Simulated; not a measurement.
# V_B-V_O in GaBO3 (R-3c): charge-transition levels and formation energies, part 2 of 2

Charge states of V_B-V_O in GaBO3 (R-3c), set against the band edges. Model: a cell of 80 host atoms with 1 B and 1 O taken out.

Place-levels on PBEsol runs: charge-transition levels and formation energies with image-charge correction and potential alignment at the atomic sites.

So far: Starting point; What was run first; Levels against the band edges, PBEsol.

### 3. Levels against the band edges, PBEsol (continued)

Levels between the charges placed, in eV above the valence top:

```csv
,gap (eV),(+1/0),(0/−1),(−1/−2)
PBEsol,4.17,1.29,1.81,4.07
```

Corrections by state:

```csv
charge,moment (μB),image terms and alignment (eV),band filling (eV),ε used,"over the lowest of its charge, as the program ranks them, band filling apart (eV)"
+1,0.0,-0.167,-,"principal values (10.39, 10.39, 11.08)",0.000
0,1.0,0.000,-,-,0.000
−1,0.0,0.518,-,"principal values (10.39, 10.39, 11.08)",0.000
−2,1.0,1.275,-,"principal values (10.39, 10.39, 11.08)",0.000
+1,2.0,-0.160,-,"principal values (10.39, 10.39, 11.08)",0.900
−1,2.0,0.485,-,"principal values (10.39, 10.39, 11.08)",2.056
```

The charged structures listed were also run neutral, and place-levels reads from each pair, by the potential or the spins, how wide the charge is by which they differ; that can be the carrier of either run.

```csv
charge,rms radius (Å),spread where it is widest against the cell (Å),wide from (Å),reading
+1,3.7,2.41,1.32,wide
−1,2.5,2.10,1.32,wide
−2,2.8,1.71,1.32,wide
```

The neutral runs of these pairs need not share the spin of the lowest neutral state, and very wide values only mean spread over the cell.

From the program's caveats on the states, each cut to its opening words:

- charge +1: it parts from the run at its places by a charge that spreads by about 2.4 Å along one vector (1.3 Å or more is wide), by its potential at epsilon [3.9, 3.9, [...]
- charge +1: the far atoms show a dipole or second moment of the defect's charge, for which the correction takes or leaves out 0.117 eV: further moments aren't read, and [...]
- charge +1: its displacements don't fall off away from the defect: farther atoms stand 0.043 Å off the host's places
- charge 0 (1 μB): its displacements don't fall off away from the defect: farther atoms stand 0.053 Å off the host's places
- charge −1: it parts from the run at its places by a charge that spreads by about 2.1 Å along one vector (1.3 Å or more is wide), by its potential at epsilon [3.9, 3.9, [...]
- charge −1: its displacements don't fall off away from the defect: farther atoms stand 0.051 Å off the host's places
- charge −2 (1 μB): it parts from the run at its places by a charge that spreads by about 1.7 Å along one vector (1.3 Å or more is wide), by its potential at epsilon [3.9, 3.9, [...]
- charge −2 (1 μB): the far atoms show a dipole or second moment of the defect's charge, for which the correction takes or leaves out 0.108 eV: further moments aren't read, and [...]
- charge −2 (1 μB), −1 (2 μB): its displacements don't fall off away from the defect: farther atoms stand 0.017 Å off the host's places
- charge +1 (2 μB): it parts from the run at its places by a charge that spreads by about 1.6 Å along one vector (1.3 Å or more is wide), by its potential at epsilon [3.9, 3.9, [...]
- charge +1 (2 μB): its displacements don't fall off away from the defect: farther atoms stand 0.046 Å off the host's places
- charge −1 (2 μB): the host's ions (past the first shell or, of a walk that freed a part, those that it held) aren't shown at rest: they stand up to 0.117 Å off their sites, 0.87 [...]
- charge −1 (2 μB): its moments are held at its close (magnetization.spin_locking), by a field of 1.001 eV a Bohr magneton, and its energy and levels are of the state that this [...]

Chemical potentials of the elements' reference phases, run alike. Formation energy by charge state (elemental references; gap 4.17 eV):

```csv
charge,at valence top (eV),at conduction bottom (eV),correction included (eV)
+1,8.37,12.54,-0.17
0,9.66,9.66,0.00
−1,11.47,7.31,0.52
−2,15.54,7.21,1.27
```

```tsv
Fermi level (eV)	lowest formation energy (eV)
0.00	8.37
0.38	8.75
0.76	9.13
1.14	9.51
1.51	9.66
1.89	9.58
2.27	9.20
2.65	8.82
3.03	8.44
3.41	8.06
3.79	7.69
4.17	7.21
```

### 4. The same at the relaxations' own k-points

The relaxations' own energies give the levels at their sampling, for comparison.

The input, levels.relax_mesh.yaml:

```yaml
host:
  run: host.relax.run
  levels_from: { run: edges.relax.run }
states: [qm2_M1.relax.run, qm1.relax.run, qm1_M2.relax.run, q0_M1.relax.run, qp1.relax.run, qp1_M2.relax.run]
chemical_potentials:
  B:
    energy: -152.668189
    dataset: "<sha256 of the dataset>"
  O:
    energy: -558.282649
    dataset: "<sha256 of the dataset>"
```

Command:

```
$ dft place-levels levels.relax_mesh.yaml -- --threads 4 --pin off --max-ram 14131MiB
```

The program printed:

```text
(+1/0) 1.296 eV above the valence edge, 2.870 eV under the conduction edge
(0/-1) 1.879 eV above the valence edge, 2.287 eV under the conduction edge
(-1/-2) 3.868 eV above the valence edge, 0.298 eV under the conduction edge
formation energy of charge +1: +8.254 eV with the Fermi level at the valence edge
formation energy of charge 0: +9.550 eV with the Fermi level at the valence edge
formation energy of charge -1: +11.429 eV with the Fermi level at the valence edge
formation energy of charge -2: +15.297 eV with the Fermi level at the valence edge
  edges by pbesol of host.levels_from (edges.relax.run), its mesh sampled to repeats of 32.09 Å (the valence edge +0.028 eV and the conduction edge -0.061 eV from those of the host's own run), gap 4.166 eV; the host is sampled to repeats of 9.17 Å
[... the lines on each state left out ...]
```

Elapsed: 0.26 s, on 4 threads of Arm Neoverse V1, shared host.

Levels between neighbouring charges, in eV above the valence top:

```csv
,gap (eV),(+1/0),(0/−1),(−1/−2)
"one point at (¼, ¼, ¼)",4.17,1.30,1.88,3.87
a 2×2×2 shifted mesh,4.17,1.29,1.81,4.07
```

Going from one point at (¼, ¼, ¼) to a 2×2×2 shifted mesh moves the levels that carry no band-filling term by up to 0.20 eV and formation energies against the elements by up to 0.24 eV.

### 5. Another choice

The levels are placed again with one choice changed, to see how much they rest on it.

levels.try0.yaml is levels.point.yaml with these lines changed:

```diff
-static_epsilon: [10.39, 10.39, 11.08]
+static_epsilon: [3.9, 3.9, 3.48]
```

Command:

```
$ dft place-levels levels.try0.yaml -- --threads 4 --pin off --max-ram 14131MiB
```

The program printed:

```text
(+1/0) 1.078 eV above the valence edge, 3.088 eV under the conduction edge
(0/-1) 2.051 eV above the valence edge, 2.115 eV under the conduction edge
(-1/-2) 4.642 eV above the valence edge (+4.902 eV without the band-filling correction), in the conduction band
formation energy of charge +1: +8.586 eV with the Fermi level at the valence edge
formation energy of charge 0: +9.663 eV with the Fermi level at the valence edge
formation energy of charge -1: +11.714 eV with the Fermi level at the valence edge
formation energy of charge -2: +16.356 eV with the Fermi level at the valence edge
vertical -2 to 0: no energy, since no alignment is typed
vertical -1 to 0: no energy, since no alignment is typed
vertical -1 to 0: no energy, since no alignment is typed
vertical +1 to 0: no energy, since no alignment is typed
vertical +1 to 0: no energy, since no alignment is typed
[...]
[... the lines on each state left out ...]
```

Elapsed: 0.86 s, on 4 threads of Arm Neoverse V1, shared host.

The change: the electronic dielectric constant for relaxed ions.

Levels in eV above the valence top; the changed ones are not the defect's:

```csv
,gap (eV),(+1/0),(0/−1),(−1/−2)
changed,4.17,1.08,2.05,4.64
as set up,4.17,1.29,1.81,4.07
```

The largest shift is 0.57 eV, band-filling terms included.

### 6. Results

| Property | Result |
| --- | --- |
| gap of the host | 4.17 eV (PBEsol) |
| level (plus 1/0) | 1.29 eV above the valence top |
| level (0/minus 1) | 1.81 eV above the valence top |
| level (minus 1/minus 2) | 4.07 eV above the valence top |
| lowest of the charges placed, just above the valence top (0.02 eV) | +1 |
| lowest of the charges placed, just below the conduction bottom (0.02 eV) | −2 |
| lowest formation energy at mid-gap of the charges run, elemental references | 9.39 eV |

Of the charges placed (−2, −1, 0 and +1), the lowest changes at 1.29 eV (+1/0), 1.81 eV (0/−1) and 4.07 eV (−1/−2) above the valence top, in a gap of 4.17 eV. (−1/−2) lies nearer to a band edge than the share of the finite-size correction in it (0.76 eV), and that correction holds for a localised charge alone. (−1/−2) lies 0.10 eV from a band edge, less than the doubt on such levels. Charges above +1 and below −2 were not placed, so these runs say nothing of levels that involve them. States placed: +1 at 0 μB and 2 μB; 0 at 1 μB; −1 at 0 μB and 2 μB; −2 at 1 μB. Other spin states or structures, where not listed, weren't placed. Going from one point at (¼, ¼, ¼) to a 2×2×2 shifted mesh moves the levels that carry no band-filling term by up to 0.20 eV and formation energies against the elements by up to 0.24 eV. Limits: PBEsol makes the gap too small and tends to spread out bound carriers; where a gas molecule sets a chemical potential or the host's formation energy, its binding is uncorrected; force components of up to 0.20 eV/Å remain in a run at the final settings.

[Logs are printed without paths, hosts, clocks, repeated set-up lines and the standing remarks that a program may print on its own settings, such as how far it seeks lower states.]

[Hosts, paths, dates, database ids (printed as entryN), source tags and the programs' standing remarks are cut or masked in the printed files.]

[Where a table of states has a column of steps, it counts the stored structures, which are thinned; the runs took as many ionic steps or more.]

[A defect's name tells the site on which it was built; relaxed atoms can leave that site.]

[For some hosts the program warned that the k-mesh of the response run may be too coarse for force constants and the static dielectric constant; such warnings are not shown here.]
